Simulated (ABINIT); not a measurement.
# A GW chain in ABINIT: PbI2 (P-3m1), part 3 of 3

Aim: the G0W0 gap of PbI2 (P-3m1) on PBE with spin-orbit coupling, step by step.

ABINIT 10.8.3; PBE and many-body steps on it, plane waves. Known limits of the many-body steps: not at the basis limit; exchange with frozen shells missing; screening head approximate; coarse k mesh.

So far. Step 4 (Empty states on the mesh, 3×3×2 mesh, 216 bands): On this mesh the gap is 1.430 eV. Step 5 (Screening, 3×3×2 mesh, 198 bands, screening to 98 eV): Local fields lower ε∞ by 16 %. On a Γ-centred mesh this coarse the value itself is usually too large, while a short band sum pulls it down.

**6. Self-energy, 3×3×2 mesh, 198 bands, screening to 98 eV**

The self-energy is evaluated for the states that the input lists, and the levels follow from it, in one-shot runs by the linearised quasiparticle equation.

This step: G0W0 on PBE with spin-orbit coupling, plane waves, norm-conserving pseudopotentials.

Contents of run.abi:

```
acell 3*1.0 Angstrom
rprim 
  4.554999999978 0.000000000005 0.000000000000
  -2.277499999993 3.944745714217 0.000000000000
  0.000000000000 0.000000000000 6.977000000000
ntypat 2
znucl 82 53
natom 3
typat 1 2 2
xred 
  0.000000000000 0.000000000000 0.000000000000
  0.333333333333 0.666666666667 0.265000000000
  0.666666666667 0.333333333333 0.735000000000
pp_dirpath "pseudos"
pseudos "Pb.upf, I.upf"
ecut 31
nspinor 2
ngkpt 3 3 2
nshiftk 1
shiftk 0 0 0
kptopt 1
chksymbreak 0
istwfk *1
occopt 1
irdwfk 1
optdriver 4
nband 198
gwcalctyp 0
ecutsigx 31
symsigma 0
nkptgw 2
kptgw 
  0.0000000000 0.0000000000 0.5000000000
  0.0000000000 0.0000000000 0.0000000000
bdgw 
  25 32
  25 32
ecuteps 3.6
irdscr 1
ppmodel 1
indata_prefix "in"
outdata_prefix "out"
tmpdata_prefix "tmp"
```

On the command line:

```console
$ OMP_NUM_THREADS=1 mpirun -n 4 abinit run.abi > log
```

Numbers of over 12 decimals in the logs are rounded to 6 here.

The log of the run:

```text
.Version 10.8.3 of ABINIT. v10.8.2 released Aug 2026.

 Symmetries : space group P-3 m 1 (#164); Bravais hP (primitive hexag.)
[... echo of the input left out ...]
== DATASET  1 ==================================================================
-   mpi_nproc: 4, omp_nthreads: 1 (-1 if OMP is not activated)

--- !DatasetInfo
iteration_state: {dtset: 1, }
dimensions: {natom: 3, nkpt: 6, mband: 198, nsppol: 1, nspinor: 2, nspden: 1, mpw: 7018, }
cutoff_energies: {ecut:  31.0, pawecutdg:  -1.0, }
electrons: {nelect:   2.80000000E+01, charge:   0.00000000E+00, occopt:   1.00000000E+00, tsmear:   1.00000000E-02, }

 SIGMA: Calculation of the GW corrections

 Based on a program developped by R.W. Godby, V. Olevano, G. Onida, and L. Reining.
 Incorporated in ABINIT by V. Olevano, G.-M. Rignanese, and M. Torrent.
.Using double precision arithmetic ; gwpc =  8

[... cell and pseudopotentials left out ...]
--------------------------------------------------------------------------------

 ==== K-mesh for the wavefunctions ====
 Number of points in the irreducible wedge :     6
[... list of points left out ...]
 Together with 12 symmetry operations and time-reversal symmetry
 yields    18 points in the full Brillouin Zone.

 ==== Q-mesh for screening function ====
 Number of points in the irreducible wedge :     6
[... list of points left out ...]
 Together with 12 symmetry operations and time-reversal symmetry
 yields    18 points in the full Brillouin Zone.

 vcoul_init : cutoff-mode = AUXILIARY_FUNCTION
 q-points for optical limit:   1
     1)      0.000010    0.000020    0.000030
 setmesh: FFT mesh size selected  =    40x   40x   72
          total number of points  =       115200

 Number of electrons calculated from density =   28.0000; Expected =   28.0000
 average of density, n =  0.033097
 r_s =    1.9322
 omega_plasma =   17.5488 [eV]

 === KS Band Gaps ===
  >>>> For spin  1
   Minimum direct gap =   1.4298 [eV], located at k-point      :   0.0000  0.0000  0.5000
   Fundamental gap    =   1.4298 [eV], Top of valence bands at :   0.0000  0.0000  0.5000
                                       Bottom of conduction at :   0.0000  0.0000  0.5000
 SIGMA fundamental parameters:
 PLASMON POLE MODEL  1
 number of plane-waves for SigmaX                 6957
 number of plane-waves for SigmaC and W            287
 number of plane-waves for wavefunctions          6957
 number of bands                                   198
 number of independent spin polarizations            1
 number of spinorial components                      2
 number of k-points in IBZ                           6
 number of q-points in IBZ                           6
 number of symmetry operations                      12
 number of k-points in BZ                           18
 number of q-points in BZ                           18
 number of frequencies for dSigma/dE                 9
 frequency step for dSigma/dE [eV]                0.25
 number of omega for Sigma on real axis              0
 max omega for Sigma on real axis  [eV]           0.00
 zcut for avoiding poles [eV]                     0.10

 EPSILON^-1 parameters (SCR file):
 dimension of the eps^-1 matrix on file            287
 dimension of the eps^-1 matrix used               287
 number of plane-waves for wavefunctions          6957
 number of bands                                   198
 number of q-points in IBZ                           6
 number of frequencies                               2
 number of real frequencies                          1
 number of imag frequencies                          1

 matrix elements of self-energy operator (all in [eV])

 Perturbative Calculation

--- !SelfEnergy_ee
iteration_state: {dtset: 1, }
kpoint     : [   0.000,    0.000,    0.500, ]
spin       : 1
KS_gap     :    1.430
QP_gap     :    1.975
Delta_QP_KS:    0.545
data: !SigmaeeData |
     Band     E0 <VxcDFT>   SigX SigC(E0)      Z dSigC/dE  Sig(E)    E-E0       E
       25   0.862 -11.363 -13.761   2.027   0.771  -0.297 -11.649  -0.286   0.576
       26   0.862 -11.363 -13.761   2.027   0.771  -0.297 -11.649  -0.286   0.576
       27   1.460 -11.749 -13.582   1.520   0.778  -0.286 -11.992  -0.243   1.217
       28   1.460 -11.749 -13.582   1.520   0.778  -0.286 -11.992  -0.243   1.217
       29   2.890 -10.108  -7.364  -2.365   0.795  -0.258  -9.807   0.302   3.192
       30   2.890 -10.108  -7.364  -2.365   0.795  -0.258  -9.807   0.302   3.192
       31   4.337  -9.300  -6.174  -2.804   0.798  -0.254  -9.043   0.257   4.594
       32   4.337  -9.300  -6.174  -2.804   0.798  -0.254  -9.043   0.257   4.594

--- !SelfEnergy_ee
iteration_state: {dtset: 1, }
kpoint     : [   0.000,    0.000,    0.000, ]
spin       : 1
KS_gap     :    2.210
QP_gap     :    2.874
Delta_QP_KS:    0.664
data: !SigmaeeData |
     Band     E0 <VxcDFT>   SigX SigC(E0)      Z dSigC/dE  Sig(E)    E-E0       E
       25   0.674 -11.239 -13.728   2.080   0.769  -0.300 -11.553  -0.314   0.360
       26   0.674 -11.239 -13.728   2.080   0.769  -0.300 -11.553  -0.314   0.360
       27   0.863 -11.321 -13.779   2.037   0.770  -0.299 -11.645  -0.324   0.539
       28   0.863 -11.321 -13.779   2.037   0.770  -0.299 -11.645  -0.324   0.539
       29   3.072 -10.316  -7.534  -2.352   0.792  -0.262  -9.976   0.340   3.412
       30   3.072 -10.316  -7.534  -2.352   0.792  -0.262  -9.976   0.340   3.412
       31   4.552  -9.400  -6.195  -2.839   0.796  -0.257  -9.109   0.291   4.843
       32   4.552  -9.400  -6.195  -2.839   0.796  -0.257  -9.109   0.291   4.843

== END DATASET(S) ==============================================================
================================================================================

 -outvars: echo values of variables after computation  --------
           etotal      0.0000000000E+00
            nband         198
             nkpt           6
          spgroup         164
 [... the other variables as echoed above ...]

 Calculation completed.
```

It took 2.2 min on 4 MPI ranks of Arm Neoverse V1, shared host; peak memory 1.8 GiB; 9 min of CPU time.

This step gave:

- G0W0 gap on the points computed: 1.975 eV
- starting gap on the mesh: 1.430 eV
- k of the valence top: 0, 0, 0.5
- k of the conduction bottom: 0, 0, 0.5
- Z at the valence top: 0.778
- Z at the conduction bottom: 0.795
- least direct G0W0 gap on the computed points: 1.975 eV

The gap on the mesh goes from 1.43 eV to 1.98 eV, a correction of +0.55 eV.

Limits: finite bands, cutoff and mesh; exchange with frozen shells missing; screening head approximate; coarse k mesh. v1 is the top filled band, c1 the lowest empty one. Levels before and after the correction, in eV, zero at the valence-band top of each column:

|  | conduction bottom | valence top |
| --- | --- | --- |
| Kohn-Sham | 1.43 | 0.00 |
| G0W0 | 1.98 | 0.00 |

|  | level | energy (eV) |
| --- | --- | --- |
| Kohn-Sham | (0 0 0.5) v4-v3 | -0.599 |
| Kohn-Sham | (0 0 0.5) v2-v1 | 0.000 |
| Kohn-Sham | (0 0 0.5) c1-c2 | 1.430 |
| Kohn-Sham | (0 0 0.5) c3-c4 | 2.877 |
| G0W0 | (0 0 0.5) v4-v3 | -0.641 |
| G0W0 | (0 0 0.5) v2-v1 | 0.000 |
| G0W0 | (0 0 0.5) c1-c2 | 1.975 |
| G0W0 | (0 0 0.5) c3-c4 | 3.377 |

**7. Where the time went**

Times are wall times on 4 MPI ranks of Arm Neoverse V1, shared host, good to a factor of about two.

| step | time | share | memory (GiB) |
| --- | --- | --- | --- |
| ground state | 1.9 min | 12 % | 0.47 |
| bands along the symmetry lines | 2.7 min | 17 % | 0.68 |
| empty states on the mesh | 7 min | 45 % | 0.61 |
| screening | 1.8 min | 12 % | 2.1 |
| self-energy | 2.2 min | 14 % | 1.8 |

**8. Summary of results**

* PBE gap: 1.43 eV, direct
* G0W0 gap on the mesh: 1.98 eV
* GW settings: 3×3×2 mesh, 198 bands, screening to 98 eV, Godby-Needs plasmon pole
* known limits: not at the basis limit; exchange with frozen shells missing; screening head approximate; coarse k mesh

In words: G0W0 moves the gap on the mesh from 1.43 eV to 1.98 eV (+0.55 eV), with Z of 0.78 and 0.80 at the edges. Local fields lower the RPA ε∞ on this mesh from 7.42 to 6.23; a Γ-centred mesh this coarse tends to raise both, most where the direct gap is narrow, while a short band sum lowers them. Only 2 of the mesh's irreducible points were corrected, so a valley elsewhere could overtake. The dearest step here is «empty states on the mesh». Bands and cutoff are finite, so the gap is not at the basis limit. The miss can reach some tenths of an eV and take either sign; the mesh is an error of its own. In the G0W0 run levels were corrected at 2 k points alone, so a gap called «on the mesh» is the least over those, and an edge elsewhere would be missed. The 3×3×2 mesh is coarse for this cell, which bears on the long-range parts of exchange and screening. The norm-conserving file of at least one element keeps a d shell over frozen s and p shells of the same row. Exchange with those shells is missing from the self-energy, an error of 0.3 to 0.9 eV in cases checked, whose sign depends on which edge lies on those atoms. The long-wavelength limit of the screening leaves out the non-local commutator, which shifts ε∞.

[Paths, hosts, dates, memory and timing lines, banners, echoed tables and standing remarks are left out of the program output.]

[Logs are printed without paths, hosts, clocks, repeated set-up lines and the standing remarks that a program may print on its own settings, such as how far it seeks lower states.]

[Runs of the session that timed out or met a known fault of the program may be left out.]

[Hosts, paths, dates, database ids (printed as entryN), source tags and the programs' standing remarks are cut or masked in the printed files.]

[G0W0 gaps are taken among the corrected bands and points alone; a level outside them can change the order at an edge.]

[Where the unnamed code stands beside ABINIT at settings called matched, ABINIT's density can come from a denser mesh and the files from another edition; pairs whose starting gaps differed by over 0.03 eV were left out, so agreement reads better than it is.]
